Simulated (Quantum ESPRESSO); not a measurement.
# ZnSe (Stilleite): potentials for phonons, part 2 of 3

Wanted: the same phonon run on ZnSe (Stilleite) at several levels.

Quantum ESPRESSO 7.5; DFT LDA, scalar-relativistic, plane waves, JTH PAW pseudopotentials.

So far. Step 2 (A probe with smearing): A gap of 1.0 eV opens on this mesh, so the crystal is taken as an insulator; the start stands at -2.5 GPa. Step 4 (Ground state): The cell stands at -0.002 GPa, close enough for phonons. The relaxed cell has a = 5.567 Å (conventional setting).

### Step 5. Linear response at Γ

At q = 0 one unit cell holds all displacements; symmetry groups them into irreducible representations that are solved one by one. The response to a field gives ε∞ and the Born charges, which polar modes need.

File ph.in:

```
phonons
 &inputph
    prefix='x',
    outdir='./tmp',
    fildyn='g.dyn',
    tr2_ph=1.0d-18,
    epsil=.true.,
 /
0.000000000000 0.000000000000 0.000000000000
```

On the command line:

```
$ OMP_NUM_THREADS=1 mpirun -n 4 ph.x -nk 4 -in ph.in > ph.out
```

The log of the run:

```text
[banners, grids, parts of the stress and lines that vanish by symmetry left out]
[banner, memory and clock lines left out]
Program PHONON v.7.5

     ./tmp/x.save/

     file Zn.upf: wavefunction(s)  0S 0P 0P 3D 0D renormalized
     file Se.upf: wavefunction(s)  0S 4P 0P renormalized

     IMPORTANT: XC functional enforced from input :
     Exchange-correlation= PW
                           (   1   4   0   0   0   0   0)
     Any further DFT definition will be discarded
     Please, verify this is what you really want

     G-vector sticks info

     Check: negative core charge=   -0.000006

     negative rho (up, down):  5.628E-04 0.000E+00
     Reading collected, re-writing distributed wavefunctions in ./tmp/

     Number and degeneracy of irreps per q-point
       N         xq(1)         xq(2)         xq(3)   N irreps
       1   0.000000000   0.000000000   0.000000000       2
        3   3

     Calculation of q =    0.0000000   0.0000000   0.0000000

     phonons

     bravais-lattice index     =            0
     lattice parameter (alat)  =       7.4389  a.u.
     unit-cell volume          =     291.0757 (a.u.)^3
     number of atoms/cell      =            2
     number of atomic types    =            2
     kinetic-energy cut-off    =      50.0000  Ry
     charge density cut-off    =     250.0000  Ry
     convergence threshold     =      1.0E-18
     beta                      =       0.7000
     number of iterations used =            4
     Exchange-correlation= PW
                           (   1   4   0   0   0   0   0)

     celldm(1)=    7.43887  celldm(2)=    0.00000  celldm(3)=    0.00000
     celldm(4)=    0.00000  celldm(5)=    0.00000  celldm(6)=    0.00000

     crystal axes: (cart. coord. in units of alat)
               a(1) = (  0.0000  0.7071  0.7071 )
               a(2) = (  0.7071  0.0000  0.7071 )
               a(3) = (  0.7071  0.7071  0.0000 )

     reciprocal axes: (cart. coord. in units 2 pi/alat)
               b(1) = ( -0.7071  0.7071  0.7071 )
               b(2) = (  0.7071 -0.7071  0.7071 )
               b(3) = (  0.7071  0.7071 -0.7071 )

     Atoms inside the unit cell:

     Cartesian axes

     site n.  atom      mass           positions (alat units)
        1  Zn     65.3800   tau(    1) = (    0.00000    0.00000    0.00000  )
        2  Se     78.9710   tau(    2) = (    0.35355    0.35355    0.35355  )

     Computing dynamical matrix for
                    q = (   0.0000000   0.0000000   0.0000000 )

     25 Sym.Ops. (with q -> -q+G )

     G cutoff =  350.4243  (  19579 G-vectors)     FFT grid: ( 40, 40, 40)
     G cutoff =  280.3394  (  13851 G-vectors)  smooth grid: ( 36, 36, 36)
     number of k points=    29
                       cart. coord. in units 2pi/alat
        k(    1) = (   0.0000000   0.0000000   0.0000000), wk =   0.0039062
        k(    2) = (   0.0883883   0.0883883  -0.0883883), wk =   0.0312500
        k(    3) = (   0.1767767   0.1767767  -0.1767767), wk =   0.0312500
        [... further k-points left out ...]

     PseudoPot. # 1 for Zn read from file:
     ./pseudo/Zn.upf
     Pseudo is Projector augmented-wave + core cor, Zval = 12.0
     Shape of augmentation charge: SINC**2
     Using radial grid of 1049 points,  6 beta functions with:
                l(1) =   0
                l(2) =   0
                l(3) =   1
                l(4) =   1
                l(5) =   2
                l(6) =   2
     Q(r) pseudized with 0 coefficients

     PseudoPot. # 2 for Se read from file:
     ./pseudo/Se.upf
     Pseudo is Projector augmented-wave + core cor, Zval =  6.0
     Shape of augmentation charge: BESSEL
     Using radial grid of 1059 points,  4 beta functions with:
                l(1) =   0
                l(2) =   0
                l(3) =   1
                l(4) =   1
     Q(r) pseudized with 0 coefficients

     Mode symmetry, T_d (-43m)  point group:

     Electric field:
     Dielectric constant
     Born effective charges as d Force / d E

     Atomic displacements:
     There are    2 irreducible representations

     Representation     1      3 modes -  To be done

     Representation     2      3 modes -  To be done

     Alpha used in Ewald sum =   2.5000

     negative rho (up, down):  5.628E-04 0.000E+00

     Electric Fields Calculation

      iter #   1   av.it.:   8.0
      thresh= 1.000E-02 alpha_mix =  0.700 |ddv_scf|^2 =  2.007E-07

      iter #   2   av.it.:  13.4
      thresh= 4.480E-05 alpha_mix =  0.700 |ddv_scf|^2 =  1.229E-08

      iter #   3   av.it.:  13.5
      thresh= 1.109E-05 alpha_mix =  0.700 |ddv_scf|^2 =  1.245E-10

      iter #   4   av.it.:  14.0
      thresh= 1.116E-06 alpha_mix =  0.700 |ddv_scf|^2 =  1.726E-12

      iter #   5   av.it.:  13.8
      thresh= 1.314E-07 alpha_mix =  0.700 |ddv_scf|^2 =  8.407E-14

      iter #   6   av.it.:  13.4
      thresh= 2.899E-08 alpha_mix =  0.700 |ddv_scf|^2 =  1.472E-16

      iter #   7   av.it.:  14.9
      thresh= 1.213E-09 alpha_mix =  0.700 |ddv_scf|^2 =  8.167E-18

      iter #   8   av.it.:  15.1
      thresh= 2.858E-10 alpha_mix =  0.700 |ddv_scf|^2 =  2.316E-20

     End of electric fields calculation

          Dielectric constant in cartesian axis

          (       8.147399439       0.000000000      -0.000000000 )
          (       0.000000000       8.147399439       0.000000000 )
          (       0.000000000       0.000000000       8.147399439 )

          Effective charges (d Force / dE) in cartesian axis without acoustic sum rule applied (asr)

           atom    1  Zn    Mean Z*:        1.98760
      Ex  (        1.98760        0.00000       -0.00000 )
      Ey  (        0.00000        1.98760        0.00000 )
      Ez  (       -0.00000       -0.00000        1.98760 )
           atom    2  Se    Mean Z*:       -2.03585
      Ex  (       -2.03585       -0.00000       -0.00000 )
      Ey  (       -0.00000       -2.03585       -0.00000 )
      Ez  (       -0.00000       -0.00000       -2.03585 )

          Effective charges Sum: Mean:       -0.04826
             -0.04826       -0.00000       -0.00000
             -0.00000       -0.04826       -0.00000
             -0.00000       -0.00000       -0.04826

          Effective charges (d Force / dE) in cartesian axis with asr applied:
           atom    1  Zn    Mean Z*:        2.01172
      E*x (        2.01172        0.00000        0.00000 )
      E*y (        0.00000        2.01172        0.00000 )
      E*z (       -0.00000        0.00000        2.01172 )
           atom    2  Se    Mean Z*:       -2.01172
      E*x (       -2.01172       -0.00000       -0.00000 )
      E*y (       -0.00000       -2.01172       -0.00000 )
      E*z (        0.00000       -0.00000       -2.01172 )

     Representation #   1 modes #   1   2   3

     Self-consistent Calculation

      iter #   1   av.it.:   7.2
      thresh= 1.000E-02 alpha_mix =  0.700 |ddv_scf|^2 =  7.271E-08

      iter #   2   av.it.:  14.0
      thresh= 2.697E-05 alpha_mix =  0.700 |ddv_scf|^2 =  3.206E-09

      iter #   3   av.it.:  13.9
      thresh= 5.662E-06 alpha_mix =  0.700 |ddv_scf|^2 =  1.368E-10

      iter #   4   av.it.:  13.9
      thresh= 1.170E-06 alpha_mix =  0.700 |ddv_scf|^2 =  7.760E-13

      iter #   5   av.it.:  14.3
      thresh= 8.809E-08 alpha_mix =  0.700 |ddv_scf|^2 =  1.809E-14

      iter #   6   av.it.:  14.4
      thresh= 1.345E-08 alpha_mix =  0.700 |ddv_scf|^2 =  3.131E-16

[...]
End of self-consistent calculation

     Convergence has been achieved

     Representation #   2 modes #   4   5   6

     Self-consistent Calculation

[...]
iter #   2   av.it.:  14.2
      thresh= 1.395E-04 alpha_mix =  0.700 |ddv_scf|^2 =  2.653E-08

      iter #   3   av.it.:  14.1
      thresh= 1.629E-05 alpha_mix =  0.700 |ddv_scf|^2 =  6.708E-10

      iter #   4   av.it.:  14.1
      thresh= 2.590E-06 alpha_mix =  0.700 |ddv_scf|^2 =  3.417E-11

      iter #   5   av.it.:  14.2
      thresh= 5.846E-07 alpha_mix =  0.700 |ddv_scf|^2 =  2.734E-13

      iter #   6   av.it.:  14.8
      thresh= 5.228E-08 alpha_mix =  0.700 |ddv_scf|^2 =  2.461E-15

      iter #   7   av.it.:  14.3
      thresh= 4.961E-09 alpha_mix =  0.700 |ddv_scf|^2 =  1.203E-16

      iter #   8   av.it.:  14.4
      thresh= 1.097E-09 alpha_mix =  0.700 |ddv_scf|^2 =  5.229E-19

     End of self-consistent calculation

     Convergence has been achieved

     Number of q in the star =    1
     List of q in the star:
          1   0.000000000   0.000000000   0.000000000

          Dielectric constant in cartesian axis

          (       8.147399439       0.000000000      -0.000000000 )
          (       0.000000000       8.147399439       0.000000000 )
          (       0.000000000       0.000000000       8.147399439 )

          Effective charges (d Force / dE) in cartesian axis without acoustic sum rule applied (asr)

           atom    1  Zn    Mean Z*:        1.98760
      Ex  (        1.98760        0.00000       -0.00000 )
      Ey  (        0.00000        1.98760        0.00000 )
      Ez  (       -0.00000       -0.00000        1.98760 )
           atom    2  Se    Mean Z*:       -2.03585
      Ex  (       -2.03585       -0.00000       -0.00000 )
      Ey  (       -0.00000       -2.03585       -0.00000 )
      Ez  (       -0.00000       -0.00000       -2.03585 )

          Effective charges Sum: Mean:       -0.04826
             -0.04826       -0.00000       -0.00000
             -0.00000       -0.04826       -0.00000
             -0.00000       -0.00000       -0.04826

          Effective charges (d Force / dE) in cartesian axis with asr applied:
           atom    1  Zn    Mean Z*:        2.01172
      E*x (        2.01172        0.00000        0.00000 )
      E*y (        0.00000        2.01172        0.00000 )
      E*z (       -0.00000        0.00000        2.01172 )
           atom    2  Se    Mean Z*:       -2.01172
      E*x (       -2.01172       -0.00000       -0.00000 )
      E*y (       -0.00000       -2.01172       -0.00000 )
      E*z (        0.00000       -0.00000       -2.01172 )

     Diagonalizing the dynamical matrix

     q = (    0.000000000   0.000000000   0.000000000 )

 **************************************************************************
     freq (    1) =       0.054689 [THz] =       1.824235 [cm-1]
     freq (    2) =       0.054689 [THz] =       1.824235 [cm-1]
     freq (    3) =       0.054689 [THz] =       1.824235 [cm-1]
     freq (    4) =       6.565242 [THz] =     218.992906 [cm-1]
     freq (    5) =       6.565242 [THz] =     218.992906 [cm-1]
     freq (    6) =       6.565242 [THz] =     218.992906 [cm-1]
 **************************************************************************

     Mode symmetry, T_d (-43m)  point group:

     freq (   1-   3) =          1.8  [cm-1]   --> T_2  G_15 P_4   I+R
     freq (   4-   6) =        219.0  [cm-1]   --> T_2  G_15 P_4   I+R
```

Wall time 88 s (4 MPI ranks of Arm Neoverse V2, shared host); 5.9 min of CPU time.

This step gave:

```
miss of the charge sum rule                                       : 0.04825 e
largest acoustic frequency at the zone centre before the sum rule : 1.82 cm⁻¹
highest optical zone-centre mode (no LO-TO term)                  : 219.0 cm⁻¹
lowest optical zone-centre mode                                   : 219.0 cm⁻¹
mean high-frequency dielectric constant                           : 8.147
largest Born charge in size (third of the trace)                  : 2.036 e
```

Born charge (rows field, columns displacement), before the sum rule (e), principal values of the symmetric part by kind of site:

| atom | atoms with these values | low | middle | high | mean |
| --- | --- | --- | --- | --- | --- |
| Zn1 | 1 | 1.99 | 1.99 | 1.99 | 1.99 |
| Se2 | 1 | -2.04 | -2.04 | -2.04 | -2.04 |

In full for Zn1:

```
1.99 0.00 0.00
0.00 1.99 0.00
0.00 0.00 1.99
```

High-frequency dielectric tensor:

```
8.15 0.00 0.00
0.00 8.15 0.00
0.00 0.00 8.15
```

The acoustic modes at Γ come out as far as 1.8 cm⁻¹ from zero, where they should vanish, a small numerical error; the Born charges miss their sum rule by 0.048 e, which is fair.

### Step 6. Modes with the sum rule

A rigid shift of the crystal must cost nothing, but grids and finite bases break this; the acoustic sum rule is imposed before the matrix is diagonalised again. With Born charges the intensities follow, and the static dielectric tensor.

File dynmat.in:

```
 &input
    fildyn='g.dyn',
    asr='simple',
    fileig='dynmat.eig',
    lperm=.true.,
 /
```

On the command line:

```
$ dynmat.x -in dynmat.in > dynmat.out
```

The log of the run:

```text
[banner, memory and clock lines left out]
Program DYNMAT v.7.5

     Reading Dynamical Matrix from file g.dyn
     ...Force constants read
     ...epsilon and Z* read
     A direction for q was not specified:TO-LO splitting will be absent

     Polarizability (A^3 units)
     multiply by 0.295642 for Clausius-Mossotti correction
        24.532819    0.000000    0.000000
         0.000000   24.532819    0.000000
        -0.000000    0.000000   24.532819

     IR activities are in (D/A)^2/amu units

# mode   [cm-1]    [THz]      IR
    1      0.00    0.0000    0.0000
    2      0.00    0.0000    0.0000
    3      0.00    0.0000    0.0000
    4    218.98    6.5650    2.6104
    5    218.98    6.5650    2.6104
    6    218.98    6.5650    2.6104

Electronic dielectric permittivity tensor (relative, adimensional)
         8.147399    0.000000    0.000000
         0.000000    8.147399    0.000000
        -0.000000    0.000000    8.147399

 ... with zone-center polar mode contributions
        10.839134    0.000000    0.000000
         0.000000   10.839134    0.000000
         0.000000    0.000000   10.839134
```

Elapsed: 0.47 s, on 1 thread.

This step gave:

```yaml
mean_static_dielectric_constant: 10.84
```

Unit eigenvectors of the mass-weighted matrix after the sum rule; no LO-TO term. Modes at Γ, with each element's share of the kinetic energy:

| mode | frequency (cm⁻¹) | symmetry | Zn % | Se % |
| --- | --- | --- | --- | --- |
| 1 | 0.0 | acoustic | 45 | 55 |
| 2 | 0.0 | acoustic | 45 | 55 |
| 3 | 0.0 | acoustic | 45 | 55 |
| 4 | 219.0 | T2 | 55 | 45 |
| 5 | 219.0 | T2 | 55 | 45 |
| 6 | 219.0 | T2 | 55 | 45 |

Displacements in mode 6 (219.0 cm⁻¹), the largest set to 1:
```
Zn1  0.00  1.00  0.00
Se2  0.00 -0.83  0.00
```

Degenerate modes summed, no LO-TO term. Infrared lines, with heights relative to the strongest:

| position (cm⁻¹) | lines merged | label | IR intensity, relative |
| --- | --- | --- | --- |
| 219 | 3 | T2 | 100 |

Static dielectric tensor (ions relaxed, fixed cell):

```
10.84  0.00  0.00
 0.00 10.84  0.00
 0.00  0.00 10.84
```

The rule moves no optical mode by more than 0.1 cm⁻¹.

### Step 7. The LO-TO splitting (1 0 0)

A longitudinal polar mode sets up a macroscopic field that stiffens it; the term hangs on the direction from which q goes to zero.

File dynmat.in:

```
 &input
    fildyn='g.dyn',
    asr='simple',
    fileig='dynmat.eig',
    q(1)=1.0,
    q(2)=0.0,
    q(3)=0.0,
 /
```

On the command line:

```
$ dynmat.x -in dynmat.in > dynmat.out
```

The log of the run:

```text
[banner, memory and clock lines left out]
Program DYNMAT v.7.5

     Reading Dynamical Matrix from file g.dyn
     ...Force constants read
     ...epsilon and Z* read

     Polarizability (A^3 units)
     multiply by 0.295642 for Clausius-Mossotti correction
        24.532819    0.000000    0.000000
         0.000000   24.532819    0.000000
        -0.000000    0.000000   24.532819

     IR activities are in (D/A)^2/amu units

# mode   [cm-1]    [THz]      IR
    1     -0.00   -0.0000    0.0000
    2      0.00    0.0000    0.0000
    3      0.00    0.0000    0.0000
    4    218.98    6.5650    2.6104
    5    218.98    6.5650    2.6104
    6    252.58    7.5722    2.6104
```

The job ended after 0.47 s (1 thread).

This step gave:

* highest mode moved by the LO-TO term: 252.6 cm⁻¹

Zone-centre frequencies as printed; negative means imaginary. Modes:

| mode | frequency (cm⁻¹) |
| --- | --- |
| 1 | 0 |
| 2 | 0 |
| 3 | 0 |
| 4 | 219 |
| 5 | 219 |
| 6 | 252.6 |

The field moves one mode, from 219 to 253 cm⁻¹; the others stay.

### Step 8. Relaxing the cell and atoms, LDA, GBRV ultrasoft

Each level has its own equilibrium cell, and frequencies belong to that cell.

The potential files change with the level, under the same file names as before.

This step: DFT LDA, scalar-relativistic, plane waves, GBRV ultrasoft pseudopotentials (Quantum ESPRESSO 7.5).

File relax.in:

```
 &control
    calculation='vc-relax',
    prefix='x',
    outdir='./tmp',
    pseudo_dir='./pseudo',
    tprnfor=.true.,
    tstress=.true.,
    forc_conv_thr=2.0d-05,
    etot_conv_thr=1.0d-07,
    nstep=40,
 /
 &system
    ibrav=0,
    nat=2,
    ntyp=2,
    ecutwfc=45.0,
    ecutrho=270.0,
    occupations='fixed',
    nbnd=15,
 /
 &electrons
    conv_thr=1.0d-11,
    mixing_beta=0.7,
    electron_maxstep=100,
 /
 &ions
 /
 &cell
    press_conv_thr=0.2,
 /
ATOMIC_SPECIES
 Zn     65.3800  Zn.upf
 Se     78.9710  Se.upf
CELL_PARAMETERS angstrom
     0.000000000    2.783511981    2.783511981
     2.783511981    0.000000000    2.783511981
     2.783511981    2.783511981    0.000000000
ATOMIC_POSITIONS crystal
 Zn     0.000000000   0.000000000   0.000000000
 Se     0.250000000   0.250000000   0.250000000
K_POINTS automatic
 8 8 8 0 0 0
```

On the command line:

```
$ OMP_NUM_THREADS=1 mpirun -n 4 pw.x -nk 4 -in relax.in > relax.out
```

The log of the run:

```text
[banners, grids, parts of the stress and lines that vanish by symmetry left out]
[banner, memory and clock lines left out]
Program PWSCF v.7.5

[...]
kinetic-energy cutoff     =      45.0000  Ry
     charge density cutoff     =     270.0000  Ry
     scf convergence threshold =      1.0E-11
[...]
energy convergence thresh.=      1.0E-07
     force convergence thresh. =      2.0E-05
     press convergence thresh. =      2.0E-01
     Exchange-correlation= SLA  PZ   NOGX NOGC
                           (   1   1   0   0   0   0   0)
[...]
24 Sym. Ops. (no inversion) found
[...]
number of k points=    29
[...]
End of self-consistent calculation
[...]
highest occupied, lowest unoccupied level (ev):     6.7676    8.0099
!    total energy              =    -504.52622646 Ry
[...]
convergence has been achieved in  10 iterations
[...]
kinetic-energy cutoff     =      45.0000  Ry
     charge density cutoff     =     270.0000  Ry
     scf convergence threshold =      1.0E-13
[...]
press convergence thresh. =      2.0E-01
     Exchange-correlation= SLA  PZ   NOGX NOGC
                           (   1   1   0   0   0   0   0)
[...]
24 Sym. Ops. (no inversion) found
[...]
number of k points=    29
[...]
End of self-consistent calculation
[...]
highest occupied, lowest unoccupied level (ev):     6.7873    8.0354
!    total energy              =    -504.52622036 Ry
[...]
convergence has been achieved in  11 iterations
[...]
atom    1 type  1   force =     0.00000000   -0.00000000    0.00000000
     atom    2 type  2   force =    -0.00000000    0.00000000   -0.00000000
     Total force =     0.000000     Total SCF correction =     0.000000
[...]
total   stress  (Ry/bohr**3)                   (kbar)     P=        0.02
[...]
XML data file, charge density, pseudopotentials, collected wavefunctions
```

Run time: 14 s. Hardware: 4 MPI ranks; 57 s of CPU time.

Little changed from the start: no atom moved by 0.005 Å and no cell edge by 0.1 %.

Numbers from this step:

- volume per atom: 21.54 Å³
- pressure: 0.002 GPa
- gap on the k-mesh: 1.248 eV

### Step 9. Self-consistent run for the response, LDA, GBRV ultrasoft

File scf.in:

```
 &control
    calculation='scf',
    prefix='x',
    outdir='./tmp',
    pseudo_dir='./pseudo',
    tprnfor=.true.,
    tstress=.true.,
 /
 &system
    ibrav=0,
    nat=2,
    ntyp=2,
    ecutwfc=45.0,
    ecutrho=270.0,
    occupations='fixed',
    nbnd=15,
 /
 &electrons
    conv_thr=1.0d-12,
    mixing_beta=0.7,
    electron_maxstep=100,
 /
ATOMIC_SPECIES
 Zn     65.3800  Zn.upf
 Se     78.9710  Se.upf
CELL_PARAMETERS angstrom
     0.000000000    2.782216548    2.782216548
     2.782216548    0.000000000    2.782216548
     2.782216548    2.782216548    0.000000000
ATOMIC_POSITIONS crystal
 Zn     0.000000000   0.000000000   0.000000000
 Se     0.250000000   0.250000000   0.250000000
K_POINTS automatic
 8 8 8 0 0 0
```

On the command line:

```
$ OMP_NUM_THREADS=1 mpirun -n 4 pw.x -nk 4 -in scf.in > scf.out
```

The log of the run:

```text
[banners, grids, parts of the stress and lines that vanish by symmetry left out]
[banner, memory and clock lines left out]
Program PWSCF v.7.5

[...]
kinetic-energy cutoff     =      45.0000  Ry
     charge density cutoff     =     270.0000  Ry
     scf convergence threshold =      1.0E-12
[...]
Exchange-correlation= SLA  PZ   NOGX NOGC
                           (   1   1   0   0   0   0   0)
[...]
24 Sym. Ops. (no inversion) found
[...]
number of k points=    29
[...]
End of self-consistent calculation
[...]
highest occupied, lowest unoccupied level (ev):     6.7873    8.0354
!    total energy              =    -504.52622036 Ry
[...]
convergence has been achieved in  11 iterations
[...]
atom    1 type  1   force =    -0.00000000    0.00000000   -0.00000000
     atom    2 type  2   force =     0.00000000   -0.00000000    0.00000000
     Total force =     0.000000     Total SCF correction =     0.000000
[...]
total   stress  (Ry/bohr**3)                   (kbar)     P=        0.02
[...]
XML data file, charge density, pseudopotentials, collected wavefunctions
```

Elapsed: 4.8 s, on 4 MPI ranks.

(Continued in part 3 of 3.)

[Host names and launcher messages were left out of these logs when they were recorded.]

[Logs are printed without paths, hosts, clocks, repeated set-up lines and the standing remarks that a program may print on its own settings, such as how far it seeks lower states.]

[Hosts, paths, dates, database ids (printed as entryN), source tags and the programs' standing remarks are cut or masked in the printed files.]
